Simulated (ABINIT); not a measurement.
# RbBr (Pm-3m): a self-consistent loop beyond G0W0, cycle by cycle, part 2 of 3

Wanted: G0W0 and self-consistent gaps of RbBr (Pm-3m), with the cost of the cycles.

ABINIT 10.8.3; LDA and many-body steps on it, plane waves. Known limits of the many-body steps: not at the basis limit; no spin-orbit coupling; coarse k mesh.

So far. Step 4 (G0W0): The gap on the mesh goes from 3.67 eV to 6.07 eV, a correction of +2.40 eV. Step 5 (QSGW, cycle 1): Against G0W0 in ABINIT (4×4×4 mesh, 36 bands, screening to 87.1 eV, Godby-Needs plasmon pole), the gap moves by +0.469 eV.

## Step 6: Screening, 4×4×4 mesh, 36 bands, screening to 87.1 eV

This step: RPA screening on LDA, plane waves, norm-conserving pseudopotentials.

run.abi

```
acell 3*1.0 Angstrom
rprim 
  4.126077300000 0.000000000000 0.000000000000
  0.000000000000 4.126077300000 0.000000000000
  0.000000000000 0.000000000000 4.126077300000
ntypat 2
znucl 37 35
natom 2
typat 1 2
xred 
  0.000000000000 0.000000000000 0.000000000000
  0.500000000000 0.500000000000 0.500000000000
pp_dirpath "pseudos"
pseudos "Rb.upf, Br.upf"
ecut 18
ngkpt 4 4 4
nshiftk 1
shiftk 0 0 0
kptopt 1
chksymbreak 0
istwfk *1
occopt 1
irdwfk 1
optdriver 3
nband 36
ecuteps 3.2
inclvkb 2
awtr 1
symchi 1
gwcalctyp 28
mbpt_sciss 3.166 eV
nqptdm 1
qptdm 
  0 0 0
indata_prefix "in"
outdata_prefix "out"
tmpdata_prefix "tmp"
```

Command:

```sh
$ OMP_NUM_THREADS=1 mpirun -n 4 abinit run.abi > log
```

Output:

```text
.Version 10.8.3 of ABINIT. v10.8.2 released Aug 2026.

 Symmetries : space group Pm -3 m (#221); Bravais cP (primitive cubic)
[... echo of the input left out ...]
== DATASET  1 ==================================================================
-   mpi_nproc: 4, omp_nthreads: 1 (-1 if OMP is not activated)

--- !DatasetInfo
iteration_state: {dtset: 1, }
dimensions: {natom: 2, nkpt: 10, mband: 36, nsppol: 1, nspinor: 1, nspden: 1, mpw: 1750, }
cutoff_energies: {ecut:  18.0, pawecutdg:  -1.0, }
electrons: {nelect:   1.60000000E+01, charge:   0.00000000E+00, occopt:   1.00000000E+00, tsmear:   1.00000000E-02, }

 SCREENING: Calculation of the susceptibility and dielectric matrices

 Based on a program developped by R.W. Godby, V. Olevano, G. Onida, and L. Reining.
 Incorporated in ABINIT by V. Olevano, G.-M. Rignanese, and M. Torrent.
.Using double precision arithmetic ; gwpc =  8

[... cell and pseudopotentials left out ...]
--------------------------------------------------------------------------------

 ==== K-mesh for the wavefunctions ====
 Number of points in the irreducible wedge :    10
[... list of points left out ...]
 Together with 48 symmetry operations and time-reversal symmetry
 yields    64 points in the full Brillouin Zone.

 ==== Q-mesh for the screening function ====
 Number of points in the irreducible wedge :    10
[... list of points left out ...]
 Together with 48 symmetry operations and time-reversal symmetry
 yields    64 points in the full Brillouin Zone.

 setmesh: FFT mesh size selected  =    24x   24x   24
          total number of points  =        13824

 vcoul_init : cutoff-mode = AUXILIARY_FUNCTION
 q-points for optical limit:   1
     1)      0.000010    0.000020    0.000030

 Dielectric matrix will be calculated only for some
 selected q points provided by the user through the input variables
 nqptdm and qptdm

- screening: taking advantage of time-reversal symmetry
- Maximum band index for partially occupied states nbvw = 8
- Remaining bands to be divided among processors   nbcw = 28
- Number of bands treated by each node ~7

 rdqps: reading QP wavefunctions of the previous step
        looking for file in_QPS
 file not found, 1st iteration initialized with KS eigenelements

 screening : performing a first self-consistency
 update of the energies in W by a scissor operator
 applying a scissor operator of [eV] :   3.166

 Number of electrons calculated from density =   16.0000; Expected =   16.0000
 average of density, n =  0.033753
 r_s =    1.9196
 omega_plasma =   17.7219 [eV]

 calculating chi0 at frequencies [eV] :
  1    0.000000E+00    0.000000E+00
  2    0.000000E+00    1.772194E+01

--------------------------------------------------------------------------------
  q-point number  1        q = ( 0.000000, 0.000000, 0.000000) [r.l.u.]
--------------------------------------------------------------------------------
[... chi0 elements left out ...]
 For q-point:  0.000010 0.000020 0.000030
  dielectric constant =   2.4006
  dielectric constant without local fields =   2.7436

  Average fulfillment of the sum rule on Im[epsilon] for q-point    1 :     63.04  [%]
[... wings left out ...]
== END DATASET(S) ==============================================================
================================================================================

 -outvars: echo values of variables after computation  --------
           etotal      0.0000000000E+00
            nband          36
             nkpt          10
          spgroup         221
 [... the other variables as echoed above ...]

 Calculation completed.
```

It took 2.8 s on 4 MPI ranks of Arm Neoverse V1, shared host; peak memory 0.11 GiB; 11 s of CPU time.

Numbers from this step:

```
ε∞ with local fields, on this mesh, along the program's q direction : 2.401
the same without local fields                                       : 2.744
plasma frequency                                                    : 17.72 eV
plane waves in the screening matrix                                 : 123
```

This screening uses the functional's bands under a rigid shift, the mean opening of the cycle before.

## Step 7: Screening, 4×4×4 mesh, 36 bands, screening to 87.1 eV

This step: RPA screening on LDA from quasiparticle energies and orbitals, plane waves, norm-conserving pseudopotentials.

run.abi, as its differences from that of step 6:

```diff
@@ -29,7 +29,15 @@
 symchi 1
+irdqps 1
 gwcalctyp 28
-mbpt_sciss 3.166 eV
-nqptdm 1
+nqptdm 9
 qptdm 
-  0 0 0
+  0.2500000000 0.0000000000 0.0000000000
+  0.5000000000 0.0000000000 0.0000000000
+  0.2500000000 0.2500000000 0.0000000000
+  0.5000000000 0.2500000000 0.0000000000
+  0.5000000000 0.5000000000 0.0000000000
+  0.2500000000 0.2500000000 0.2500000000
+  0.5000000000 0.2500000000 0.2500000000
+  0.5000000000 0.5000000000 0.2500000000
+  0.5000000000 0.5000000000 0.5000000000
 indata_prefix "in"
```

mrgscr.stdin

```
2
merged
q0_SCR
out_SCR
1
```

Command:

```sh
$ OMP_NUM_THREADS=1 mpirun -n 4 abinit run.abi > log; mrgscr < mrgscr.stdin
```

Output:

```text
.Version 10.8.3 of ABINIT. v10.8.2 released Aug 2026.

 Symmetries : space group Pm -3 m (#221); Bravais cP (primitive cubic)
[... echo of the input left out ...]
== DATASET  1 ==================================================================
-   mpi_nproc: 4, omp_nthreads: 1 (-1 if OMP is not activated)

--- !DatasetInfo
iteration_state: {dtset: 1, }
dimensions: {natom: 2, nkpt: 10, mband: 36, nsppol: 1, nspinor: 1, nspden: 1, mpw: 1750, }
cutoff_energies: {ecut:  18.0, pawecutdg:  -1.0, }
[...]
q-point number  1        q = ( 0.250000, 0.000000, 0.000000) [r.l.u.]
--------------------------------------------------------------------------------
[... chi0 elements left out ...]
  Average fulfillment of the sum rule on Im[epsilon] for q-point    2 :     97.65  [%]

--------------------------------------------------------------------------------
  q-point number  2        q = ( 0.500000, 0.000000, 0.000000) [r.l.u.]
--------------------------------------------------------------------------------
[... chi0 elements left out ...]
  Average fulfillment of the sum rule on Im[epsilon] for q-point    3 :     83.26  [%]

 [... 7 further q-points ...]
```

It took 6 s on 4 MPI ranks; peak memory 0.4 GiB.

Numbers from this step:

* plasma frequency: 17.72 eV
* plane waves in the screening matrix: 123

This screening reads the quasiparticle levels of the cycle before.

## Step 8: QSGW, cycle 2

The corrected levels of the last cycle go back in.

This step: QSGW on LDA, plane waves, norm-conserving pseudopotentials.

run.abi, as its differences from that of step 7:

```diff
@@ -23,12 +23,10 @@
 irdwfk 1
-optdriver 3
+optdriver 4
 nband 36
-ecuteps 3.2
-inclvkb 2
-awtr 1
-symchi 1
-irdqps 1
 gwcalctyp 28
-nqptdm 9
-qptdm 
+ecutsigx 18
+symsigma 0
+nkptgw 10
+kptgw 
+  0.0000000000 0.0000000000 0.0000000000
   0.2500000000 0.0000000000 0.0000000000
@@ -42,2 +40,17 @@
   0.5000000000 0.5000000000 0.5000000000
+bdgw 
+  1 14
+  1 14
+  1 14
+  1 14
+  1 14
+  1 14
+  1 14
+  1 14
+  1 14
+  1 14
+ecuteps 3.2
+irdscr 1
+ppmodel 1
+irdqps 1
 indata_prefix "in"
```

Command:

```sh
$ OMP_NUM_THREADS=1 mpirun -n 4 abinit run.abi > log
```

Output:

```text
.Version 10.8.3 of ABINIT. v10.8.2 released Aug 2026.

 Symmetries : space group Pm -3 m (#221); Bravais cP (primitive cubic)
[... echo of the input left out ...]
== DATASET  1 ==================================================================
-   mpi_nproc: 4, omp_nthreads: 1 (-1 if OMP is not activated)

--- !DatasetInfo
iteration_state: {dtset: 1, }
dimensions: {natom: 2, nkpt: 10, mband: 36, nsppol: 1, nspinor: 1, nspden: 1, mpw: 1750, }
cutoff_energies: {ecut:  18.0, pawecutdg:  -1.0, }
[...]
.  kptgw no:  3; Maximum DeltaE = (  -6.826  -0.130) for band index:  1
[...]
.  kptgw no:  9; Maximum DeltaE = (  -6.881  -0.097) for band index:  1
.  kptgw no: 10; Maximum DeltaE = (  -6.932  -0.081) for band index:  1

== END DATASET(S) ==============================================================
================================================================================

 -outvars: echo values of variables after computation  --------
           etotal      0.0000000000E+00
            nband          36
             nkpt          10
          spgroup         221
 [... the other variables as echoed above ...]

 Calculation completed.
```

Run time: 43 s. Hardware: 4 MPI ranks; peak memory 0.62 GiB.

Numbers from this step:

* quasiparticle gap on the mesh: 7.075 eV
* gap of the density functional on the mesh: 3.673 eV
* k of the valence top: 0.5, 0.5, 0
* k of the conduction bottom: 0, 0, 0
* least direct quasiparticle gap on the computed points: 7.262 eV

Against the cycle before, the gap moves by +0.534 eV.

## Step 9: Screening, 4×4×4 mesh, 36 bands, screening to 87.1 eV

This step: RPA screening on LDA, plane waves, norm-conserving pseudopotentials.

run.abi

```
acell 3*1.0 Angstrom
rprim 
  4.126077300000 0.000000000000 0.000000000000
  0.000000000000 4.126077300000 0.000000000000
  0.000000000000 0.000000000000 4.126077300000
ntypat 2
znucl 37 35
natom 2
typat 1 2
xred 
  0.000000000000 0.000000000000 0.000000000000
  0.500000000000 0.500000000000 0.500000000000
pp_dirpath "pseudos"
pseudos "Rb.upf, Br.upf"
ecut 18
ngkpt 4 4 4
nshiftk 1
shiftk 0 0 0
kptopt 1
chksymbreak 0
istwfk *1
occopt 1
irdwfk 1
optdriver 3
nband 36
ecuteps 3.2
inclvkb 2
awtr 1
symchi 1
gwcalctyp 28
mbpt_sciss 3.679 eV
nqptdm 1
qptdm 
  0 0 0
indata_prefix "in"
outdata_prefix "out"
tmpdata_prefix "tmp"
```

Output:

```text
.Version 10.8.3 of ABINIT. v10.8.2 released Aug 2026.

 Symmetries : space group Pm -3 m (#221); Bravais cP (primitive cubic)
[... echo of the input left out ...]
== DATASET  1 ==================================================================
-   mpi_nproc: 4, omp_nthreads: 1 (-1 if OMP is not activated)

--- !DatasetInfo
iteration_state: {dtset: 1, }
dimensions: {natom: 2, nkpt: 10, mband: 36, nsppol: 1, nspinor: 1, nspden: 1, mpw: 1750, }
cutoff_energies: {ecut:  18.0, pawecutdg:  -1.0, }
[...]
[... chi0 elements left out ...]
 For q-point:  0.000010 0.000020 0.000030
  dielectric constant =   2.3490
  dielectric constant without local fields =   2.6726

  Average fulfillment of the sum rule on Im[epsilon] for q-point    1 :     64.42  [%]
[... wings left out ...]
== END DATASET(S) ==============================================================
================================================================================

 -outvars: echo values of variables after computation  --------
           etotal      0.0000000000E+00
            nband          36
             nkpt          10
          spgroup         221
 [... the other variables as echoed above ...]

 Calculation completed.
```

Wall time 3 s (4 MPI ranks); peak memory 0.21 GiB.

This step gave:

```
ε∞ with local fields, on this mesh, along the program's q direction : 2.349
the same without local fields                                       : 2.673
plasma frequency                                                    : 17.72 eV
plane waves in the screening matrix                                 : 123
```

This screening uses the functional's bands under a rigid shift, the mean opening of the cycle before.

## Step 10: Screening, 4×4×4 mesh, 36 bands, screening to 87.1 eV

This step: RPA screening on LDA from quasiparticle energies and orbitals, plane waves, norm-conserving pseudopotentials.

run.abi, as its differences from that of step 9:

```diff
@@ -29,7 +29,15 @@
 symchi 1
+irdqps 1
 gwcalctyp 28
-mbpt_sciss 3.679 eV
-nqptdm 1
+nqptdm 9
 qptdm 
-  0 0 0
+  0.2500000000 0.0000000000 0.0000000000
+  0.5000000000 0.0000000000 0.0000000000
+  0.2500000000 0.2500000000 0.0000000000
+  0.5000000000 0.2500000000 0.0000000000
+  0.5000000000 0.5000000000 0.0000000000
+  0.2500000000 0.2500000000 0.2500000000
+  0.5000000000 0.2500000000 0.2500000000
+  0.5000000000 0.5000000000 0.2500000000
+  0.5000000000 0.5000000000 0.5000000000
 indata_prefix "in"
```

mrgscr.stdin is that of step 7.

Command:

```sh
$ OMP_NUM_THREADS=1 mpirun -n 4 abinit run.abi > log; mrgscr < mrgscr.stdin
```

Output:

```text
.Version 10.8.3 of ABINIT. v10.8.2 released Aug 2026.

 Symmetries : space group Pm -3 m (#221); Bravais cP (primitive cubic)
[... echo of the input left out ...]
== DATASET  1 ==================================================================
-   mpi_nproc: 4, omp_nthreads: 1 (-1 if OMP is not activated)

--- !DatasetInfo
iteration_state: {dtset: 1, }
dimensions: {natom: 2, nkpt: 10, mband: 36, nsppol: 1, nspinor: 1, nspden: 1, mpw: 1750, }
cutoff_energies: {ecut:  18.0, pawecutdg:  -1.0, }
[...]
q-point number  1        q = ( 0.250000, 0.000000, 0.000000) [r.l.u.]
--------------------------------------------------------------------------------
[... chi0 elements left out ...]
  Average fulfillment of the sum rule on Im[epsilon] for q-point    2 :     99.27  [%]

--------------------------------------------------------------------------------
  q-point number  2        q = ( 0.500000, 0.000000, 0.000000) [r.l.u.]
--------------------------------------------------------------------------------
[... chi0 elements left out ...]
  Average fulfillment of the sum rule on Im[epsilon] for q-point    3 :     84.75  [%]

 [... 7 further q-points ...]
```

The job ended after 6.2 s (4 MPI ranks; peak memory 0.4 GiB; 25 s of CPU time).

This step gave:

| Quantity | Value |
| --- | --- |
| plasma frequency | 17.72 eV |
| plane waves in the screening matrix | 123 |

This screening reads the quasiparticle levels of the cycle before.

## Step 11: QSGW, cycle 3

This step: QSGW on LDA, plane waves, norm-conserving pseudopotentials.

run.abi, as its differences from that of step 10:

```diff
@@ -23,12 +23,10 @@
 irdwfk 1
-optdriver 3
+optdriver 4
 nband 36
-ecuteps 3.2
-inclvkb 2
-awtr 1
-symchi 1
-irdqps 1
 gwcalctyp 28
-nqptdm 9
-qptdm 
+ecutsigx 18
+symsigma 0
+nkptgw 10
+kptgw 
+  0.0000000000 0.0000000000 0.0000000000
   0.2500000000 0.0000000000 0.0000000000
@@ -42,2 +40,17 @@
   0.5000000000 0.5000000000 0.5000000000
+bdgw 
+  1 14
+  1 14
+  1 14
+  1 14
+  1 14
+  1 14
+  1 14
+  1 14
+  1 14
+  1 14
+ecuteps 3.2
+irdscr 1
+ppmodel 1
+irdqps 1
 indata_prefix "in"
```

Command:

```sh
$ OMP_NUM_THREADS=1 mpirun -n 4 abinit run.abi > log
```

Output:

```text
.Version 10.8.3 of ABINIT. v10.8.2 released Aug 2026.

 Symmetries : space group Pm -3 m (#221); Bravais cP (primitive cubic)
[... echo of the input left out ...]
== DATASET  1 ==================================================================
-   mpi_nproc: 4, omp_nthreads: 1 (-1 if OMP is not activated)

--- !DatasetInfo
iteration_state: {dtset: 1, }
dimensions: {natom: 2, nkpt: 10, mband: 36, nsppol: 1, nspinor: 1, nspden: 1, mpw: 1750, }
cutoff_energies: {ecut:  18.0, pawecutdg:  -1.0, }
[...]
.  kptgw no:  3; Maximum DeltaE = (   3.506   0.321) for band index:  1
[...]
.  kptgw no:  9; Maximum DeltaE = (   3.435   0.327) for band index:  1
.  kptgw no: 10; Maximum DeltaE = (   3.543   0.254) for band index:  1

== END DATASET(S) ==============================================================
================================================================================

 -outvars: echo values of variables after computation  --------
           etotal      0.0000000000E+00
            nband          36
             nkpt          10
          spgroup         221
 [... the other variables as echoed above ...]

 Calculation completed.
```

Elapsed: 43 s, on 4 MPI ranks; peak memory 0.62 GiB.

Numbers from this step:

```
quasiparticle gap on the mesh                         : 7.044 eV
gap of the density functional on the mesh             : 3.673 eV
k of the valence top                                  : 0.5, 0.5, 0
k of the conduction bottom                            : 0, 0, 0
least direct quasiparticle gap on the computed points : 7.239 eV
```

Against the cycle before, the gap moves by −0.031 eV.

## Step 12: Screening, 4×4×4 mesh, 36 bands, screening to 87.1 eV

This step: RPA screening on LDA, plane waves, norm-conserving pseudopotentials.

run.abi

```
acell 3*1.0 Angstrom
rprim 
  4.126077300000 0.000000000000 0.000000000000
  0.000000000000 4.126077300000 0.000000000000
  0.000000000000 0.000000000000 4.126077300000
ntypat 2
znucl 37 35
natom 2
typat 1 2
xred 
  0.000000000000 0.000000000000 0.000000000000
  0.500000000000 0.500000000000 0.500000000000
pp_dirpath "pseudos"
pseudos "Rb.upf, Br.upf"
ecut 18
ngkpt 4 4 4
nshiftk 1
shiftk 0 0 0
kptopt 1
chksymbreak 0
istwfk *1
occopt 1
irdwfk 1
optdriver 3
nband 36
ecuteps 3.2
inclvkb 2
awtr 1
symchi 1
gwcalctyp 28
mbpt_sciss 3.651 eV
nqptdm 1
qptdm 
  0 0 0
indata_prefix "in"
outdata_prefix "out"
tmpdata_prefix "tmp"
```

Output:

```text
.Version 10.8.3 of ABINIT. v10.8.2 released Aug 2026.

 Symmetries : space group Pm -3 m (#221); Bravais cP (primitive cubic)
[... echo of the input left out ...]
== DATASET  1 ==================================================================
-   mpi_nproc: 4, omp_nthreads: 1 (-1 if OMP is not activated)

--- !DatasetInfo
iteration_state: {dtset: 1, }
dimensions: {natom: 2, nkpt: 10, mband: 36, nsppol: 1, nspinor: 1, nspden: 1, mpw: 1750, }
cutoff_energies: {ecut:  18.0, pawecutdg:  -1.0, }
[...]
[... chi0 elements left out ...]
 For q-point:  0.000010 0.000020 0.000030
  dielectric constant =   2.3517
  dielectric constant without local fields =   2.6764

  Average fulfillment of the sum rule on Im[epsilon] for q-point    1 :     64.35  [%]
[... wings left out ...]
== END DATASET(S) ==============================================================
================================================================================

 -outvars: echo values of variables after computation  --------
           etotal      0.0000000000E+00
            nband          36
             nkpt          10
          spgroup         221
 [... the other variables as echoed above ...]

 Calculation completed.
```

Wall time 2.9 s (4 MPI ranks); peak memory 0.11 GiB.

This step gave:

```yaml
eps_infinity_with_local_fields_on_this_mesh_along_the_program_s_q_direction: 2.352
the_same_without_local_fields: 2.676
plasma_frequency: 17.72 eV
plane_waves_in_the_screening_matrix: 123
```

This screening uses the functional's bands under a rigid shift, the mean opening of the cycle before.

## Step 13: Screening, 4×4×4 mesh, 36 bands, screening to 87.1 eV

This step: RPA screening on LDA from quasiparticle energies and orbitals, plane waves, norm-conserving pseudopotentials.

run.abi, as its differences from that of step 12:

```diff
@@ -29,7 +29,15 @@
 symchi 1
+irdqps 1
 gwcalctyp 28
-mbpt_sciss 3.651 eV
-nqptdm 1
+nqptdm 9
 qptdm 
-  0 0 0
+  0.2500000000 0.0000000000 0.0000000000
+  0.5000000000 0.0000000000 0.0000000000
+  0.2500000000 0.2500000000 0.0000000000
+  0.5000000000 0.2500000000 0.0000000000
+  0.5000000000 0.5000000000 0.0000000000
+  0.2500000000 0.2500000000 0.2500000000
+  0.5000000000 0.2500000000 0.2500000000
+  0.5000000000 0.5000000000 0.2500000000
+  0.5000000000 0.5000000000 0.5000000000
 indata_prefix "in"
```

mrgscr.stdin is that of step 10.

Command:

```sh
$ OMP_NUM_THREADS=1 mpirun -n 4 abinit run.abi > log; mrgscr < mrgscr.stdin
```

Output:

```text
.Version 10.8.3 of ABINIT. v10.8.2 released Aug 2026.

 Symmetries : space group Pm -3 m (#221); Bravais cP (primitive cubic)
[... echo of the input left out ...]
== DATASET  1 ==================================================================
-   mpi_nproc: 4, omp_nthreads: 1 (-1 if OMP is not activated)

--- !DatasetInfo
iteration_state: {dtset: 1, }
dimensions: {natom: 2, nkpt: 10, mband: 36, nsppol: 1, nspinor: 1, nspden: 1, mpw: 1750, }
cutoff_energies: {ecut:  18.0, pawecutdg:  -1.0, }
[...]
q-point number  1        q = ( 0.250000, 0.000000, 0.000000) [r.l.u.]
--------------------------------------------------------------------------------
[... chi0 elements left out ...]
  Average fulfillment of the sum rule on Im[epsilon] for q-point    2 :     99.51  [%]

--------------------------------------------------------------------------------
  q-point number  2        q = ( 0.500000, 0.000000, 0.000000) [r.l.u.]
--------------------------------------------------------------------------------
[... chi0 elements left out ...]
  Average fulfillment of the sum rule on Im[epsilon] for q-point    3 :     84.76  [%]

 [... 7 further q-points ...]
```

Wall time 6.2 s (4 MPI ranks); peak memory 0.4 GiB; 25 s of CPU time.

This step gave:

```
plasma frequency                    : 17.72 eV
plane waves in the screening matrix : 123
```

This screening reads the quasiparticle levels of the cycle before.

[end of part 2 of 3]

[Paths, hosts, dates, memory and timing lines, banners, echoed tables and standing remarks are left out of the program output.]

[Logs are printed without paths, hosts, clocks, repeated set-up lines and the standing remarks that a program may print on its own settings, such as how far it seeks lower states.]

[Runs of the session that timed out or met a known fault of the program may be left out.]

[Hosts, paths, dates, database ids (printed as entryN), source tags and the programs' standing remarks are cut or masked in the printed files.]

[G0W0 gaps are taken among the corrected bands and points alone; a level outside them can change the order at an edge.]

[Where the unnamed code stands beside ABINIT at settings called matched, ABINIT's density can come from a denser mesh and the files from another edition; pairs whose starting gaps differed by over 0.03 eV were left out, so agreement reads better than it is.]
